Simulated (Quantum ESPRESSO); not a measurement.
# AlAs under biaxial strain, [111] free, part 2 of 4

How do the gap, the valleys and the masses of AlAs change in a film strained to its substrate, grown along [111]? The cell was relaxed beforehand at this level; its volume lies 3.6 % over that of the starting entry.

Quantum ESPRESSO 7.5; DFT PBE, scalar-relativistic, plane waves, PseudoDojo norm-conserving pseudopotentials, table sr-pbe-0.4.1-standard.

So far, gap (eV): step 4 (band edges, strain +0 %) 1.50; step 6 (strain -0.005) 1.46.

## (8) Band edges, strain +0.5 %

Input file bands.in:

```
&control
  verbosity = 'high'
   calculation = 'bands'
   prefix = 'x'
   outdir = './tmp'
   pseudo_dir = './pseudo'
/
&system
  nbnd = 17
   ibrav = 0
   nat = 2
   ntyp = 2
   ecutwfc = 84.0
   occupations = 'smearing'
   smearing = 'gaussian'
   degauss = 0.001
/
&electrons
  diago_full_acc = .true.
  diago_thr_init = 1.0d-9
   conv_thr = 1.0d-10
   mixing_beta = 0.7
   electron_maxstep = 100
/
ATOMIC_SPECIES
 Al     26.9815  Al.upf
 As     74.9216  As.upf
CELL_PARAMETERS angstrom
    -0.013809561    2.864243035    2.864243035
     2.864243035   -0.013809561    2.864243035
     2.864243035    2.864243035   -0.013809561
ATOMIC_POSITIONS crystal
 Al     0.000335529   0.000335529   0.000335529
 As     0.749664471   0.749664471   0.749664471
K_POINTS crystal
 265
   0.000000000  0.500000000  0.500000000 1
  -0.000087914  0.518234337  0.518234337 1
   0.018234338  0.499912086  0.518234337 1
   0.018234338  0.518234337  0.499912086 1
   0.012831459  0.512831459  0.525787247 1
  -0.012955788  0.512955789  0.500000000 1
   0.012831459  0.525787247  0.512831459 1
  -0.012955788  0.500000000  0.512955789 1
      [... 257 more points cut here ...]
```

The run is started by

```console
$ OMP_NUM_THREADS=1 mpirun -n 4 pw.x -nk 4 -in bands.in > bands.out
```

Output:

```text
[banner, memory and clock lines left out]
Program PWSCF v.7.5

     Atomic positions and unit cell read from directory:
     ./tmp/x.save/

     Message from routine setup:
     using ibrav=0 with symmetry is DISCOURAGED, use correct ibrav instead

     G-vector sticks info

     bravais-lattice index     =            0
     lattice parameter (alat)  =       7.6547  a.u.
     unit-cell volume          =     319.4374 (a.u.)^3
     number of atoms/cell      =            2
     number of atomic types    =            2
     number of electrons       =        18.00
[...]
k = 0.7312 0.0017 0.0017 (  4159 PWs)   bands (ev):

   -28.4089 -28.4070 -28.4056 -28.3989 -28.3977  -3.7762   0.7754   3.9404
[...]
18.8285

          k = 0.7054 0.0275 0.0017 (  4162 PWs)   bands (ev):

[...]
19.0445

          k = 0.7054 0.0017 0.0275 (  4162 PWs)   bands (ev):

[...]
19.0445

     [... levels at further points cut ...]
          k = 0.0256-0.0339-0.0281 (  4169 PWs)   bands (ev):

   -28.4086 -28.4086 -28.4068 -28.3985 -28.3985  -5.5782   5.7780   6.0061
     6.0471   7.9532  10.2518  10.2691  10.3476  14.8004  14.8729  14.9165
    17.2561

     XML data file, pseudopotentials, collected wavefunctions
```

Wall time 64 s (4 MPI ranks of Arm Neoverse V1, shared host); peak memory 0.13 GiB; 4.3 min of CPU time.

Principal masses from central differences at 0.008 and 0.03 1/Å; none where several bands meet, where no mass tensor could be fitted or where the gap at the point is too small for a parabola; 0.04 and 0.08 1/Å away from Γ, extrapolated to zero step, since the plane-wave count jumps with k; further search points (duplicates, points on the flank of a listed extremum, points without a mass tensor) are left out; none for the valence maximum, since another band lies close below it and the curvature changes within a few kT or between the two step lengths. Band extrema:

```
      band        point  k1   k2   k3  valleys in the zone  degeneracy  E - E_VBM (eV)  direct gap there (eV)  m1 (m_e)  m2 (m_e)  m3 (m_e)  DOS mass of one valley (m_e)  conductivity mass (m_e)  non-parabolicity (1/eV)
conduction  (0,0.5,0.5)   0  0.5  0.5                    3           1           1.469                  3.557     0.229     0.261     0.904                         0.378                    0.322                        -
conduction            Γ   0    0    0                    1           1           1.673                  1.673    0.0987    0.0987     0.103                           0.1                      0.1                      0.7
conduction    (0,0,0.5)   0    0  0.5                    3           1           1.967                  2.773     0.139     0.142      1.66                         0.321                    0.203                        -
   valence            Γ   0    0    0                    1           1               0                  1.673         -         -         -                             -                        -                        -
```

The gap is 1.469 eV, -26 meV against the first member of the series.

## (9) Cell, strain -1 %

The cell differs from the one that the last finished run ended in (α 60.3 → 59.3°, β 60.3 → 59.3°, γ 60.3 → 59.3°).

Input file relax.in:

```
&control
   calculation = 'relax'
   prefix = 'x'
   outdir = './tmp'
   pseudo_dir = './pseudo'
   tprnfor = .true.
   tstress = .true.
   forc_conv_thr = 1.5d-04
   etot_conv_thr = 1.0d-06
   nstep = 40
/
&system
   ibrav = 0
   nat = 2
   ntyp = 2
   ecutwfc = 84.0
   occupations = 'smearing'
   smearing = 'gaussian'
   degauss = 0.001
/
&electrons
   conv_thr = 1.0d-10
   mixing_beta = 0.7
   electron_maxstep = 100
/
&ions
/
ATOMIC_SPECIES
 Al     26.9815  Al.upf
 As     74.9216  As.upf
CELL_PARAMETERS angstrom
     0.028739161    2.863835749    2.863835749
     2.863835749    0.028739161    2.863835749
     2.863835749    2.863835749    0.028739161
ATOMIC_POSITIONS crystal
 Al     0.000000000   0.000000000   0.000000000
 As     0.750000000   0.750000000   0.750000000
K_POINTS automatic
 6 6 6 0 0 0
```

The run is started by

```console
$ OMP_NUM_THREADS=1 mpirun -n 4 pw.x -nk 4 -in relax.in > relax.out
```

Output:

```text
[banner, memory and clock lines left out]
Program PWSCF v.7.5

     Message from routine setup:
     using ibrav=0 with symmetry is DISCOURAGED, use correct ibrav instead

     G-vector sticks info

     bravais-lattice index     =            0
     lattice parameter (alat)  =       7.6537  a.u.
     unit-cell volume          =     312.2368 (a.u.)^3
     number of atoms/cell      =            2
     number of atomic types    =            2
[...]
bfgs converged in   5 scf cycles and   4 bfgs steps
     (criteria: energy <  1.0E-06 Ry, force <  1.5E-04 Ry/Bohr)

     End of BFGS Geometry Optimization

     Final energy             =    -216.8394947510 Ry

     File ./tmp/x.bfgs deleted, as requested
Begin final coordinates

ATOMIC_POSITIONS (crystal)
Al              -0.0007233319       -0.0007233319       -0.0007233319
As               0.7507233319        0.7507233319        0.7507233319
End final coordinates

     XML data file, charge density, pseudopotentials, collected wavefunctions
[key lines of the parts left out:]
!    total energy              =    -216.83949475 Ry
the Fermi energy is     6.7703 ev
convergence has been achieved in   3 iterations
```

Run time: 30 s. Hardware: 4 MPI ranks; peak memory 0.13 GiB; 2 min of CPU time.

Relaxation path:

```csv
step,energy less that of the first step (eV),largest force (eV/Å)
1,0.0000,0.1261
2,-0.0005,0.0813
3,-0.0009,0.0311
4,-0.0009,0.0004
5,-0.0009,0.0003
```

Final coordinates:

```
Al As
1.0
     0.02874    2.86384    2.86384
     2.86384    0.02874    2.86384
     2.86384    2.86384    0.02874
Al As
1 1
Direct
  0.99928 0.99928 0.99928
  0.75072 0.75072 0.75072
```

With a free strain of +0.51 %, built into this cell, the stress on the free axis is gone.

## (10) Band edges, strain -1 %

Input file bands.in:

```
&control
  verbosity = 'high'
   calculation = 'bands'
   prefix = 'x'
   outdir = './tmp'
   pseudo_dir = './pseudo'
/
&system
  nbnd = 17
   ibrav = 0
   nat = 2
   ntyp = 2
   ecutwfc = 84.0
   occupations = 'smearing'
   smearing = 'gaussian'
   degauss = 0.001
/
&electrons
  diago_full_acc = .true.
  diago_thr_init = 1.0d-9
   conv_thr = 1.0d-10
   mixing_beta = 0.7
   electron_maxstep = 100
/
ATOMIC_SPECIES
 Al     26.9815  Al.upf
 As     74.9216  As.upf
CELL_PARAMETERS angstrom
     0.028739161    2.863835749    2.863835749
     2.863835749    0.028739161    2.863835749
     2.863835749    2.863835749    0.028739161
ATOMIC_POSITIONS crystal
 Al    -0.000723332  -0.000723332  -0.000723332
 As     0.750723332   0.750723332   0.750723332
K_POINTS crystal
 265
   0.000000000  0.500000000  0.500000000 1
   0.000182959  0.518231745  0.518231745 1
   0.018231745  0.500182959  0.518231745 1
   0.018231745  0.518231745  0.500182959 1
   0.013021162  0.513021162  0.525783581 1
  -0.012762419  0.512762419  0.500000000 1
   0.013021162  0.525783581  0.513021162 1
  -0.012762419  0.500000000  0.512762419 1
      [... 257 more points cut here ...]
```

The run is started by

```console
$ OMP_NUM_THREADS=1 mpirun -n 4 pw.x -nk 4 -in bands.in > bands.out
```

Output:

```text
[banner, memory and clock lines left out]
Program PWSCF v.7.5

     Atomic positions and unit cell read from directory:
     ./tmp/x.save/

     Message from routine setup:
     using ibrav=0 with symmetry is DISCOURAGED, use correct ibrav instead

     G-vector sticks info

     bravais-lattice index     =            0
     lattice parameter (alat)  =       7.6537  a.u.
     unit-cell volume          =     312.2368 (a.u.)^3
     number of atoms/cell      =            2
     number of atomic types    =            2
     number of electrons       =        18.00
[...]
k = 0.7365-0.0036-0.0036 (  4060 PWs)   bands (ev):

   -28.1663 -28.1631 -28.1619 -28.1540 -28.1526  -3.5822   0.9449   4.1056
[...]
19.1846

          k = 0.7107 0.0222-0.0036 (  4066 PWs)   bands (ev):

[...]
19.4290

          k = 0.7107-0.0036 0.0222 (  4066 PWs)   bands (ev):

[...]
19.4290

     [... levels at further points cut ...]
          k = 0.0285-0.0311-0.0341 (  4037 PWs)   bands (ev):

   -28.1669 -28.1636 -28.1636 -28.1535 -28.1535  -5.4538   6.0308   6.2058
     6.3083   8.3701  10.4888  10.6205  10.6376  15.1578  15.1720  15.1954
    17.5713

     XML data file, pseudopotentials, collected wavefunctions
```

Wall time 62 s (4 MPI ranks); peak memory 0.13 GiB; 4.1 min of CPU time.

Principal masses from central differences at 0.008 and 0.03 1/Å; none where several bands meet, where no mass tensor could be fitted or where the gap at the point is too small for a parabola; 0.04 and 0.08 1/Å away from Γ, extrapolated to zero step, since the plane-wave count jumps with k; further search points (duplicates, points on the flank of a listed extremum, points without a mass tensor) are left out. Band extrema:

```
      band        point  k1   k2   k3  valleys in the zone  degeneracy  E - E_VBM (eV)  direct gap there (eV)  m1 (m_e)  m2 (m_e)  m3 (m_e)  DOS mass of one valley (m_e)  conductivity mass (m_e)  non-parabolicity (1/eV)
conduction  (0,0.5,0.5)   0  0.5  0.5                    3           1           1.421                  3.533     0.213     0.278     0.871                         0.372                    0.318                        -
conduction            Γ   0    0    0                    1           1           1.835                  1.835    0.0998     0.111     0.111                         0.107                    0.107                     0.67
conduction    (0,0,0.5)   0    0  0.5                    3           1           1.981                  2.824     0.139     0.145      1.65                         0.322                    0.204                        -
   valence            Γ   0    0    0                    1           2               0                  1.835         -         -         -                             -                        -                        -
```

The gap is 1.421 eV, -74 meV against the first member of the series.

## (11) Cell, strain +1 %

The cell differs from the one that the last finished run ended in (α 59.3 → 60.6°, β 59.3 → 60.6°, γ 59.3 → 60.6°; other edges change by under 0.2 %).

relax.in, as its differences from that of step 9:

```diff
@@ -31,5 +31,5 @@
 CELL_PARAMETERS angstrom
-     0.028739161    2.863835749    2.863835749
-     2.863835749    0.028739161    2.863835749
-     2.863835749    2.863835749    0.028739161
+    -0.027822766    2.864548500    2.864548500
+     2.864548500   -0.027822766    2.864548500
+     2.864548500    2.864548500   -0.027822766
 ATOMIC_POSITIONS crystal
```

The run is started by

```console
$ OMP_NUM_THREADS=1 mpirun -n 4 pw.x -nk 4 -in relax.in > relax.out
```

Output:

```text
[banner, memory and clock lines left out]
Program PWSCF v.7.5

     Message from routine setup:
     using ibrav=0 with symmetry is DISCOURAGED, use correct ibrav instead

     G-vector sticks info

     bravais-lattice index     =            0
     lattice parameter (alat)  =       7.6556  a.u.
     unit-cell volume          =     321.8671 (a.u.)^3
     number of atoms/cell      =            2
     number of atomic types    =            2
[...]
bfgs converged in   5 scf cycles and   4 bfgs steps
     (criteria: energy <  1.0E-06 Ry, force <  1.5E-04 Ry/Bohr)

     End of BFGS Geometry Optimization

     Final energy             =    -216.8395284105 Ry

     File ./tmp/x.bfgs deleted, as requested
Begin final coordinates

ATOMIC_POSITIONS (crystal)
Al               0.0006680080        0.0006680080        0.0006680080
As               0.7493319920        0.7493319920        0.7493319920
End final coordinates

     XML data file, charge density, pseudopotentials, collected wavefunctions
[key lines of the parts left out:]
!    total energy              =    -216.83952841 Ry
the Fermi energy is     6.2727 ev
convergence has been achieved in   3 iterations
```

Elapsed: 29 s, on 4 MPI ranks; peak memory 0.13 GiB; 1.9 min of CPU time.

With a free strain of -0.46 %, built into this cell, the stress on the free axis is gone.

## (12) Band edges, strain +1 %

Input file bands.in:

```
&control
  verbosity = 'high'
   calculation = 'bands'
   prefix = 'x'
   outdir = './tmp'
   pseudo_dir = './pseudo'
/
&system
  nbnd = 17
   ibrav = 0
   nat = 2
   ntyp = 2
   ecutwfc = 84.0
   occupations = 'smearing'
   smearing = 'gaussian'
   degauss = 0.001
/
&electrons
  diago_full_acc = .true.
  diago_thr_init = 1.0d-9
   conv_thr = 1.0d-10
   mixing_beta = 0.7
   electron_maxstep = 100
/
ATOMIC_SPECIES
 Al     26.9815  Al.upf
 As     74.9216  As.upf
CELL_PARAMETERS angstrom
    -0.027822766    2.864548500    2.864548500
     2.864548500   -0.027822766    2.864548500
     2.864548500    2.864548500   -0.027822766
ATOMIC_POSITIONS crystal
 Al     0.000668008   0.000668008   0.000668008
 As     0.749331992   0.749331992   0.749331992
K_POINTS crystal
 265
   0.000000000  0.500000000  0.500000000 1
  -0.000177125  0.518236282  0.518236282 1
   0.018236282  0.499822875  0.518236282 1
   0.018236282  0.518236282  0.499822875 1
   0.012769752  0.512769752  0.525789998 1
  -0.013020245  0.513020245  0.500000000 1
   0.012769752  0.525789998  0.512769752 1
  -0.013020245  0.500000000  0.513020245 1
      [... 257 more points cut here ...]
```

The run is started by

```console
$ OMP_NUM_THREADS=1 mpirun -n 4 pw.x -nk 4 -in bands.in > bands.out
```

Output:

```text
[banner, memory and clock lines left out]
Program PWSCF v.7.5

     Atomic positions and unit cell read from directory:
     ./tmp/x.save/

     Message from routine setup:
     using ibrav=0 with symmetry is DISCOURAGED, use correct ibrav instead

     G-vector sticks info

     bravais-lattice index     =            0
     lattice parameter (alat)  =       7.6556  a.u.
     unit-cell volume          =     321.8671 (a.u.)^3
     number of atoms/cell      =            2
     number of atomic types    =            2
     number of electrons       =        18.00
[...]
k = 0.7295 0.0034 0.0034 (  4184 PWs)   bands (ev):

   -28.4892 -28.4876 -28.4844 -28.4786 -28.4774  -3.8392   0.7205   3.8509
[...]
18.7219

          k = 0.7037 0.0292 0.0034 (  4180 PWs)   bands (ev):

[...]
18.8856

          k = 0.7037 0.0034 0.0292 (  4180 PWs)   bands (ev):

[...]
18.8856

     [... levels at further points cut ...]
          k = 0.0236-0.0360-0.0245 (  4210 PWs)   bands (ev):

   -28.4891 -28.4891 -28.4853 -28.4782 -28.4782  -5.6190   5.6967   5.9093
     5.9962   7.8053  10.1283  10.1549  10.3090  14.6755  14.7722  14.8417
    17.1596

     XML data file, pseudopotentials, collected wavefunctions
```

Run time: 65 s. Hardware: 4 MPI ranks; peak memory 0.13 GiB; 4.4 min of CPU time.

Principal masses from central differences at 0.008 and 0.03 1/Å; none where several bands meet, where no mass tensor could be fitted or where the gap at the point is too small for a parabola; 0.04 and 0.08 1/Å away from Γ, extrapolated to zero step, since the plane-wave count jumps with k; further search points (duplicates, points on the flank of a listed extremum, points without a mass tensor) are left out; none for the valence maximum, since another band lies close below it and the curvature changes within a few kT or between the two step lengths. Band extrema:

| band | point | k1 | k2 | k3 | valleys in the zone | degeneracy | E - E_VBM (eV) | direct gap there (eV) | m1 (m_e) | m2 (m_e) | m3 (m_e) | DOS mass of one valley (m_e) | conductivity mass (m_e) | non-parabolicity (1/eV) |
| --- | --- | --- | --- | --- | --- | --- | --- | --- | --- | --- | --- | --- | --- | --- |
| conduction | (0,0.5,0.5) | 0 | 0.5 | 0.5 | 3 | 1 | 1.442 | 3.521 | 0.216 | 0.283 | 0.912 | 0.382 | 0.324 | - |
| conduction | Γ | 0 | 0 | 0 | 1 | 1 | 1.575 | 1.575 | 0.0951 | 0.0951 | 0.103 | 0.0976 | 0.0975 | 0.72 |
| conduction | (0,0,0.5) | 0 | 0 | 0.5 | 3 | 1 | 1.924 | 2.735 | 0.138 | 0.143 | 1.67 | 0.32 | 0.202 | - |
| valence | Γ | 0 | 0 | 0 | 1 | 1 | 0 | 1.575 | - | - | - | - | - | - |

The gap is 1.442 eV, -53 meV against the first member of the series.

## (13) Cell, strain -1.5 %

The cell differs from the one that the last finished run ended in (α 60.6 → 59.0°, β 60.6 → 59.0°, γ 60.6 → 59.0°; other edges change by under 0.2 %).

relax.in, as its differences from that of step 11:

```diff
@@ -31,5 +31,5 @@
 CELL_PARAMETERS angstrom
-    -0.027822766    2.864548500    2.864548500
-     2.864548500   -0.027822766    2.864548500
-     2.864548500    2.864548500   -0.027822766
+     0.043083286    2.863861204    2.863861204
+     2.863861204    0.043083286    2.863861204
+     2.863861204    2.863861204    0.043083286
 ATOMIC_POSITIONS crystal
```

The run is started by

```console
$ OMP_NUM_THREADS=1 mpirun -n 4 pw.x -nk 4 -in relax.in > relax.out
```

Output:

```text
[banner, memory and clock lines left out]
Program PWSCF v.7.5

     Message from routine setup:
     using ibrav=0 with symmetry is DISCOURAGED, use correct ibrav instead

     G-vector sticks info

     bravais-lattice index     =            0
     lattice parameter (alat)  =       7.6540  a.u.
     unit-cell volume          =     309.8638 (a.u.)^3
     number of atoms/cell      =            2
     number of atomic types    =            2
[...]
bfgs converged in   5 scf cycles and   4 bfgs steps
     (criteria: energy <  1.0E-06 Ry, force <  1.5E-04 Ry/Bohr)

     End of BFGS Geometry Optimization

     Final energy             =    -216.8390599052 Ry

     File ./tmp/x.bfgs deleted, as requested
Begin final coordinates

ATOMIC_POSITIONS (crystal)
Al              -0.0010927184       -0.0010927184       -0.0010927184
As               0.7510927184        0.7510927184        0.7510927184
End final coordinates

     XML data file, charge density, pseudopotentials, collected wavefunctions
[key lines of the parts left out:]
!    total energy              =    -216.83905991 Ry
the Fermi energy is     6.8880 ev
convergence has been achieved in   4 iterations
```

Wall time 31 s (4 MPI ranks); peak memory 0.13 GiB.

With a free strain of +0.76 %, built into this cell, the stress on the free axis is gone.

(Continued in part 3 of 4.)

[Launcher and loader lines and one remark on files are left out of these logs.]

[Logs are printed without paths, hosts, clocks, repeated set-up lines and the standing remarks that a program may print on its own settings, such as how far it seeks lower states.]

[Hosts, paths, dates, database ids (printed as entryN), source tags and the programs' standing remarks are cut or masked in the printed files.]
